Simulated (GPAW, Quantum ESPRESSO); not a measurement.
**Core-hole calculation of the F K edge in KF (Pm-3m)**

What does one-electron theory with a core hole give for the F K edge of KF (Pm-3m)?

Main program and level: GPAW 26.7.0; X-ray absorption from dipole matrix elements to empty bands, plane-wave PAW LDA.

### Step 1. The starting structure

The structure is cubic, space group Pm-3m (No. 221). Conventional cell: a = 3.259 Å, b = 3.259 Å, c = 3.259 Å, α = 90.00°, β = 90.00°, γ = 90.00°. K has 8 F at 2.82 Å nearest. F has 8 K at 2.82 Å nearest. Farther neighbours and most contacts between anions are not listed.

Structure file:

```xyz
2
Lattice="3.2590 0.0000 0.0000 0.0000 3.2590 0.0000 0.0000 0.0000 3.2590" Properties=species:S:1:pos:R:3 pbc="T T T"
K     0.0000    0.0000    0.0000
F     1.6295    1.6295    1.6295
```

### Step 2. The field without a hole

The ground state comes first: it tells whether the system has a gap, which decides how the excited electron is treated.

The input, scf.py:

```python
import numpy as np
from ase import Atoms
from ase.parallel import parprint, paropen
from gpaw import GPAW, PW, FermiDirac, Mixer, MixerDif, setup_paths
from gpaw.test import gen
setup_paths.insert(0, '.')
gen('F', name='nch1s', xcname='LDA', corehole=(1, 0, 0), write_xml=True)
from gpaw.mpi import world
world.barrier()

atoms = Atoms('KF',
    cell=[[3.258955, 0, 0],
     [0, 3.258955, 0],
     [0, 0, 3.258955]],
    scaled_positions=[[0, 0, 0],
     [0.5, 0.5, 0.5]],
    pbc=True)
atoms.calc = calc = GPAW(legacy_gpaw=True, mode=PW(500, force_complex_dtype=True), xc='LDA', setups={1: 'nch1s'},
    kpts={'size': (8, 8, 8), 'gamma': True}, occupations=FermiDirac(0.05),
    charge=0, mixer=Mixer(0.1, 5, 50), maxiter=150,
    convergence={'density': 0.0001, 'eigenstates': 1e-6}, txt='scf.txt')
energy = atoms.get_potential_energy() + calc.get_reference_energy()
ef = calc.get_fermi_level()
out = dict(energy=energy, fermi=ef, forces=atoms.get_forces().tolist())
parprint(f'all-electron energy {energy:.4f} eV, Fermi level {ef:.4f} eV')
ev = np.array([[calc.get_eigenvalues(k, s) for k in range(len(calc.get_ibz_k_points()))] for s in range(calc.get_number_of_spins())])
out['homo'], out['lumo'], out['counts'] = ev[ev < ef].max(), ev[ev > ef].min(), sorted(set((ev < ef).sum((0, 2)).tolist()))
out['filled'] = (ev[:, 0] < ef).sum(1).tolist()
import json
with paropen('out.json', 'w') as f:
    json.dump(out, f)
```

On the command line:

```sh
> OMP_NUM_THREADS=1 mpirun -n 4 gpaw python scf.py
```

Numbers of over 12 decimals in the logs are rounded to 6 here.

Output:

```text
Input parameters:
  convergence: {density: 0.0001,
                eigenstates: 1e-06}
  kpts: {gamma: True,
         size: (8, 8, 8)}
  maxiter: 150
  mixer: {backend: pulay,
          beta: 0.1,
          method: separate,
          nmaxold: 5,
          weight: 50}
  mode: {ecut: 500.0,
         force_complex_dtype: True,
         name: pw}
  occupations: {fixmagmom: False,
                name: fermi-dirac,
                width: 0.05}
  setups: {1: nch1s}

Initialize ...

[... PAW data sets ...]

Reference energy: -19039.628774  # eV

Spin-paired calculation

[... convergence settings ...]
Symmetries present (total): 48
  [... symmetry matrices ...]

512 k-points: 8 x 8 x 8 Monkhorst-Pack grid + [1/16,1/16,1/16]
35 k-points in the irreducible part of the Brillouin zone
       k-points in crystal coordinates                weights
   0:     0.00000000    0.00000000    0.00000000          1/512
   1:     0.12500000    0.00000000    0.00000000          6/512
   2:     0.12500000    0.12500000    0.00000000         12/512
   3:     0.12500000    0.12500000    0.12500000          8/512
   4:     0.25000000    0.00000000    0.00000000          6/512
   5:     0.25000000    0.12500000    0.00000000         24/512
   6:     0.25000000    0.12500000    0.12500000         24/512
   7:     0.25000000    0.25000000    0.00000000         12/512
   8:     0.25000000    0.25000000    0.12500000         24/512
   9:     0.25000000    0.25000000    0.25000000          8/512
          ...
  34:     0.50000000    0.50000000    0.50000000          1/512

Wave functions: Plane wave expansion
  Cutoff energy: 500.000 eV
  Number of coefficients (min, max): 868, 912
  Pulay-stress correction: 0.000000 eV/Ang^3 (de/decut=0.000000)
  Using FFTW library
  Wavefunction extrapolation:
    Improved wavefunction reuse through dual PAW basis

Occupation numbers: Fermi-Dirac:
  width: 0.0500  # eV

Eigensolver
   Davidson(niter=2)

Densities:
  Coarse grid: 18*18*18 grid
  Fine grid: 36*36*36 grid
  Total Charge: 0.000000

Density mixing:
  Method: separate
  Backend: pulay
  Linear mixing parameter: 0.1
  old densities: 5
  Width of damping distribution: 1.1
  Damping of long wavelength oscillations: 50

[... Hamiltonian set-up ...]
Number of atoms: 2
Number of atomic orbitals: 9
Number of bands in calculation: 9
Number of valence electrons: 16
Bands to converge: occupied

... initialized

Initializing position-dependent things.

Density initialized from atomic densities
Creating initial wave functions:
  9 bands from LCAO basis set

Positions:
   0 K      0.000000    0.000000    0.000000    ( 0.0000,  0.0000,  0.0000)
   1 F      1.629477    1.629477    1.629477    ( 0.0000,  0.0000,  0.0000)

Unit cell:
           periodic     x           y           z      points  spacing
  1. axis:    yes    3.258955    0.000000    0.000000    18     0.1811
  2. axis:    yes    0.000000    3.258955    0.000000    18     0.1811
  3. axis:    yes    0.000000    0.000000    3.258955    18     0.1811

  Lengths:   3.258955   3.258955   3.258955
  Angles:   90.000000  90.000000  90.000000

Effective grid spacing dv^(1/3) = 0.1811

iter:   1    -9.617687
iter:   2    -9.312808   -1.03  -1.30
iter:   3    -8.981478   -0.66  -1.37
iter:   4    -8.934205   -1.38  -1.50
iter:   5    -8.925331   -1.99  -1.68
iter:   6    -8.969886   -1.18  -2.27
iter:   7    -8.926124   -2.39  -1.98
iter:   8    -8.922014   -2.83  -2.28
iter:   9    -8.927154c  -3.21  -2.44
iter:  10    -8.926160c  -5.19  -2.31
iter:  11    -8.934460   -1.38  -2.32
iter:  12    -8.933156   -2.71  -2.27
iter:  13    -8.929722c  -4.11  -2.25
iter:  14    -8.923631   -2.98  -2.30
iter:  15    -8.919136   -2.42  -2.47
iter:  16    -8.920658c  -2.32  -3.05
iter:  17    -8.919308c  -3.87  -2.69
iter:  18    -8.919127c  -3.44  -3.08
iter:  19    -8.919116c  -5.42  -3.69
iter:  20    -8.919114c  -6.15c -3.94
iter:  21    -8.919114c  -6.05c -4.13c

Converged after 21 iterations.

Dipole moment: (-0.000000, -0.000000, -0.000000) |e|*Ang

Energy contributions relative to reference atoms: (reference = -19039.628774)

Kinetic:         +1.410464
Potential:       -0.670808
External:        +0.000000
XC:              -9.210249
Entropy (-ST):   -0.000000
Local:           -0.448521
SIC:             +0.000000
--------------------------
Free energy:     -8.919114
Extrapolated:    -8.919114

Showing only first 2 kpts
 Kpt  Band  Eigenvalues  Occupancy
  0     6      0.16958    2.00000
  0     7      0.16958    2.00000
  0     8      6.13961    0.00000

  1     6      0.15459    2.00000
  1     7      0.15459    2.00000
  1     8      6.56167    0.00000

Fermi level: 2.03816

Gap: 5.913 eV
Transition (v -> c):
  (s=0, k=30, n=7, [0.50, 0.50, 0.00]) -> (s=0, k=0, n=8, [0.00, 0.00, 0.00])
Direct/indirect transitions are different
Direct gap: 5.970 eV
Transition at: (s=0, k=0, n=7, [0.00, 0.00, 0.00])

Forces in eV/Ang:
  0 K     0.00000   -0.00000    0.00000
  1 F     0.00000    0.00000    0.00000
Scalar-relativistic atomic LDA calculation for F (Fluorine, Z=9)
Core hole in 1s state (1s occupation: 2.0)
300 radial gridpoints.
|------------------------------------------------|
|------------------------------------------------|
[... the atom generator's iteration count ...]

Energy contributions:
-------------------------
Kinetic:      +98.924702
XC:            -9.628727
Potential:   -188.480882
-------------------------
Total:        -99.184907

state      eigenvalue         ekin         rmax
-----------------------------------------------
1s^2.0 :   -24.213779    36.855229        0.115
2s^2.0 :    -1.089490     4.159703        0.767
2p^5.0 :    -0.415007     3.378968        0.703
-----------------------------------------------
(units: Bohr and Hartree)

Generating PAW setup
Kinetic energy of the core from tauc = 73.784289
Cutoffs:
rc(s)=1.200
rc(p)=1.200
rc(d)=1.200
rc(vbar)=1.080
rc(comp)=1.200
rc(nct)=1.200

Kinetic energy of the core states: 73.710458
Charge: 0.0
Core electrons: 2.0
Valence electrons: 7.0
Pseudo-core charge: 0.000387
Shape function alpha=6.944
Pseudo-electron charge 6.013308
state    eigenvalue         norm
--------------------------------
2s(2) :    -1.089490     1.062936
*s    :    -0.089490
2p(5) :    -0.415007     0.777410
*p    :     0.584993
*d    :     0.000000
--------------------------------

Diagonalizing with gridspacing h=0.050

state   all-electron     PAW
-------------------------------
2s:      -1.089490    -1.091166
2p:      -0.415007    -0.417133
*d:                    0.051257
*f:                    0.077758
-------------------------------
all-electron energy -19048.5479 eV, Fermi level 2.0382 eV
```

It took 4.1 s on 4 MPI ranks of Arm Neoverse V2, shared host; peak memory 0.16 GiB; 16 s of CPU time.

The mesh shows a gap of 5.91 eV, so the hole is first treated in a charged cell, without the excited electron.

### Step 3. Spectrum without a core hole, F atom 2

This cheap baseline ignores the attraction of the hole: it shows the absorber's empty states as they are in the ground state. The data set with a hole of occupation 0 only carries the core orbital.

The absorber has 8 K at 2.82 Å (cubic, site symmetry m-3m).

The input, xas.py:

```python
import numpy as np
from ase import Atoms
from ase.parallel import parprint, paropen
from gpaw import GPAW, PW, FermiDirac, Mixer, MixerDif, setup_paths
from gpaw.test import gen
setup_paths.insert(0, '.')
gen('F', name='nch1s', xcname='LDA', corehole=(1, 0, 0), write_xml=True)
from gpaw.mpi import world
world.barrier()

atoms = Atoms('KF',
    cell=[[3.258955, 0, 0],
     [0, 3.258955, 0],
     [0, 0, 3.258955]],
    scaled_positions=[[0, 0, 0],
     [0.5, 0.5, 0.5]],
    pbc=True)
atoms.calc = calc = GPAW(legacy_gpaw=True, mode=PW(500, force_complex_dtype=True), xc='LDA', setups={1: 'nch1s'},
    kpts={'size': (8, 8, 8), 'gamma': True}, occupations=FermiDirac(0.02),
    charge=0, mixer=Mixer(0.1, 5, 50), maxiter=150,
    convergence={'density': 0.0001, 'eigenstates': 1e-6}, txt='scf.txt')
energy = atoms.get_potential_energy() + calc.get_reference_energy()
ef = calc.get_fermi_level()
out = dict(energy=energy, fermi=ef, forces=atoms.get_forces().tolist())
parprint(f'all-electron energy {energy:.4f} eV, Fermi level {ef:.4f} eV')
ev = np.array([[calc.get_eigenvalues(k, s) for k in range(len(calc.get_ibz_k_points()))] for s in range(calc.get_number_of_spins())])
out['homo'], out['lumo'], out['counts'] = ev[ev < ef].max(), ev[ev > ef].min(), sorted(set((ev < ef).sum((0, 2)).tolist()))
out['filled'] = (ev[:, 0] < ef).sum(1).tolist()

from ase.units import Ha
from gpaw.xas import dipole_matrix_elements
nb = int(calc.get_number_of_electrons() / 2) + 24
top = nb
nscf = calc.fixed_density(kpts={'size': (7, 7, 7), 'gamma': True},
    convergence={'eigenstates': 1.0}, txt='nscf.txt')
nscf.diagonalize_full_hamiltonian(nbands=nb)
cell = atoms.cell.array
ops = [cell.T @ U.T @ np.linalg.inv(cell.T) for U in nscf.wfs.kd.symmetry.op_scc]
filled = [8]  # bands filled in the ground state, by spin
E = np.arange(-25, 34, 0.1)
fwhm = np.interp(E, [4, 25], [0.9, 3.5])
Y, X, zero, highest = 0, 0, 1e9, 1e9
for spin in range(nscf.get_number_of_spins()):
    wfs = nscf.wfs
    A = dipole_matrix_elements(wfs.setups[1])
    eps = np.zeros((wfs.kd.nibzkpts, nb))
    d = np.zeros((3, A.shape[1], wfs.kd.nibzkpts, nb), complex)
    for kpt in wfs.kpt_u:
        if kpt.s == spin and 1 in kpt.P_ani:
            eps[kpt.k] = kpt.eps_n * Ha
            d[:, :, kpt.k] = (kpt.weight * wfs.nspins / 2) ** 0.5 * np.inner(A, kpt.P_ani[1])
    world.sum(eps)
    world.sum(d)
    T = np.einsum('amkn,bmkn->abkn', d, d.conj()).real
    T = sum(np.einsum('ai,ijkn,bj->abkn', R, T, R) for R in ops) / len(ops)
    empty = np.ones_like(eps, bool) & (np.arange(nb) >= filled[spin])
    zero, highest = min(zero, eps[empty].min()), min(highest, eps[:, top - 1].min())
    lines = [(eps, T, empty)] if spin == 0 else lines + [(eps, T, empty)]
for eps, T, empty in lines:
    f = np.einsum('aakn->akn', T).reshape(3, -1)
    x = eps.ravel() - zero
    w = np.interp(x, E, fwhm) / 2.35482
    g = np.exp(-0.5 * ((E[:, None] - x) / w) ** 2) / (w * (2 * np.pi) ** 0.5)
    Y = Y + (f * empty.ravel()) @ g.T
    X = X + (f * ~empty.ravel()) @ g.T
out.update(E=E.round(2).tolist(), xas=Y.tolist(), xes=X.tolist(), zero=zero, valid=highest - zero, nk=len(eps), nb=nb)
for i in range(0, len(E), 10):
    parprint(f'{E[i]:7.2f}', *(f'{v:10.3e}' for v in Y[:, i]))
import json
with paropen('out.json', 'w') as f:
    json.dump(out, f)
```

On the command line:

```sh
> OMP_NUM_THREADS=1 mpirun -n 4 gpaw python xas.py
```

Output:

```text
Input parameters:
  convergence: {density: 0.0001,
                eigenstates: 1e-06}
  kpts: {gamma: True,
         size: (8, 8, 8)}
  maxiter: 150
  mixer: {backend: pulay,
          beta: 0.1,
          method: separate,
          nmaxold: 5,
          weight: 50}
  mode: {ecut: 500.0,
         force_complex_dtype: True,
         name: pw}
  occupations: {fixmagmom: False,
                name: fermi-dirac,
[...]
*p    :     0.584993
*d    :     0.000000
--------------------------------

Diagonalizing with gridspacing h=0.050

state   all-electron     PAW
-------------------------------
2s:      -1.089490    -1.091166
2p:      -0.415007    -0.417133
*d:                    0.051257
*f:                    0.077758
-------------------------------
all-electron energy -19048.5479 eV, Fermi level 2.0382 eV
[...]
32.00  2.493e-05  2.493e-05  2.493e-05
  33.00  2.553e-05  2.553e-05  2.553e-05
[key lines of the parts left out:]
Converged after 21 iterations.
Dipole moment: (-0.000000, -0.000000, -0.000000) |e|*Ang
Free energy:     -8.919114
Fermi level: 2.03816
```

Elapsed: 13 s, on 4 MPI ranks; peak memory 0.25 GiB; 52 s of CPU time.

The F K spectrum, F atom 2, no core hole (energy from the lowest empty level; intensity scaled to a mean of 1 over the first 20 eV):

```csv
E (eV),intensity
-2.00,0.00
-1.25,0.00
-0.50,0.00
0.25,0.03
1.00,0.13
1.75,0.38
2.50,1.00
3.25,1.93
4.00,1.89
4.75,2.84
5.50,2.86
6.25,1.89
7.00,1.80
7.75,1.18
8.50,0.30
9.25,0.22
10.00,0.57
10.75,0.77
11.50,0.76
12.25,0.75
13.00,0.75
13.75,0.74
14.50,0.72
15.25,0.72
16.00,0.72
16.75,0.68
17.50,0.64
18.25,0.65
19.00,0.80
19.75,1.09
20.50,1.46
21.25,1.76
22.00,1.82
22.75,1.61
23.50,1.28
24.25,1.02
25.00,0.91
25.75,0.90
26.50,0.91
27.25,0.88
28.00,0.79
28.75,0.68
29.50,0.60
30.25,0.56
31.00,0.55
```

Main maxima below 24 eV (height): 3.5 eV (2.02), 5.1 eV (3.18), 10.9 eV (0.77) and 21.8 eV (1.83). A K edge sees empty p states on the absorber.

The same matrix elements for filled bands give the F K emission of F atom 2 (ground-state approximation; energy from the lowest empty level, largest value 1):

```csv
E (eV),emission
-24.00,0.00
-23.25,0.00
-22.50,0.00
-21.75,0.00
-21.00,0.00
-20.25,0.00
-19.50,0.00
-18.75,0.00
-18.00,0.00
-17.25,0.00
-16.50,0.00
-15.75,0.00
-15.00,0.00
-14.25,0.00
-13.50,0.00
-12.75,0.00
-12.00,0.00
-11.25,0.00
-10.50,0.00
-9.75,0.00
-9.00,0.00
-8.25,0.00
-7.50,0.10
-6.75,0.78
-6.00,0.76
-5.25,0.06
-4.50,0.00
-3.75,0.00
-3.00,0.00
-2.25,0.00
-1.50,0.00
-0.75,0.00
0.00,0.00
0.75,0.00
1.50,0.00
2.25,0.00
3.00,0.00
```

Emission maxima: -6.4 eV (1.00).

### Step 4. Supercell without a hole, the energy reference

The photon energy needs a difference of total energies, so the cell and mesh of the coming hole run are first run without a hole.

Changes to scf.py since step 2:

```diff
@@ -10,11 +10,17 @@
 
-atoms = Atoms('KF',
-    cell=[[3.258955, 0, 0],
-     [0, 3.258955, 0],
-     [0, 0, 3.258955]],
+atoms = Atoms('K4F4',
+    cell=[[3.258955, 3.258955, 3.258955],
+     [-3.258955, 3.258955, -3.258955],
+     [-3.258955, -3.258955, 3.258955]],
     scaled_positions=[[0, 0, 0],
-     [0.5, 0.5, 0.5]],
+     [0, 0.5, 0.5],
+     [0.5, 0, 0.5],
+     [0.5, 0.5, 0],
+     [0.5, 0, 0],
+     [0.5, 0.5, 0.5],
+     [0, 0, 0.5],
+     [0, 0.5, 0]],
     pbc=True)
-atoms.calc = calc = GPAW(legacy_gpaw=True, mode=PW(500, force_complex_dtype=True), xc='LDA', setups={1: 'nch1s'},
-    kpts={'size': (8, 8, 8), 'gamma': True}, occupations=FermiDirac(0.05),
+atoms.calc = calc = GPAW(legacy_gpaw=True, mode=PW(500, force_complex_dtype=True), xc='LDA', setups={4: 'nch1s'},
+    kpts={'size': (4, 4, 4), 'gamma': True}, occupations=FermiDirac(0.02),
     charge=0, mixer=Mixer(0.1, 5, 50), maxiter=150,
```

On the command line:

```sh
> OMP_NUM_THREADS=1 mpirun -n 4 gpaw python scf.py
```

Output:

```text
Input parameters:
  convergence: {density: 0.0001,
                eigenstates: 1e-06}
  kpts: {gamma: True,
         size: (4, 4, 4)}
  maxiter: 150
  mixer: {backend: pulay,
          beta: 0.1,
          method: separate,
          nmaxold: 5,
          weight: 50}
  mode: {ecut: 500.0,
         force_complex_dtype: True,
         name: pw}
  occupations: {fixmagmom: False,
                name: fermi-dirac,
[...]
--------------------------------
2s(2) :    -1.089490     1.062936
*s    :    -0.089490
2p(5) :    -0.415007     0.777410
*p    :     0.584993
*d    :     0.000000
--------------------------------

Diagonalizing with gridspacing h=0.050

state   all-electron     PAW
-------------------------------
2s:      -1.089490    -1.091166
2p:      -0.415007    -0.417133
*d:                    0.051257
*f:                    0.077758
-------------------------------
all-electron energy -76194.1927 eV, Fermi level 2.0387 eV
[key lines of the parts left out:]
Converged after 28 iterations.
Dipole moment: (0.000000, -0.000000, -0.000000) |e|*Ang
Free energy:    -35.677567
Fermi level: 2.03875
```

It took 21 s on 4 MPI ranks; peak memory 0.22 GiB; 85 s of CPU time.

Reference energy: -76194.193 eV with the cores included.

[end of part 1 of 2]

[Banner, clock and machine lines of the logs are left out without a mark of their own.]

[Logs are printed without paths, hosts, clocks, repeated set-up lines and the standing remarks that a program may print on its own settings, such as how far it seeks lower states.]

[Hosts, paths, dates, database ids (printed as entryN), source tags and the programs' standing remarks are cut or masked in the printed files.]

[Lists of maxima count a maximum above −3 eV only where it reaches 4 % of the highest in the window and stands out from its surroundings by 2 % of it (1.5 % where it reaches 55 %); shoulders and weaker maxima are passed over, and of the rest the first, up to two pre-edge ones and the few strongest are named.]

[This study's Quantum ESPRESSO runs used version 7.5.]
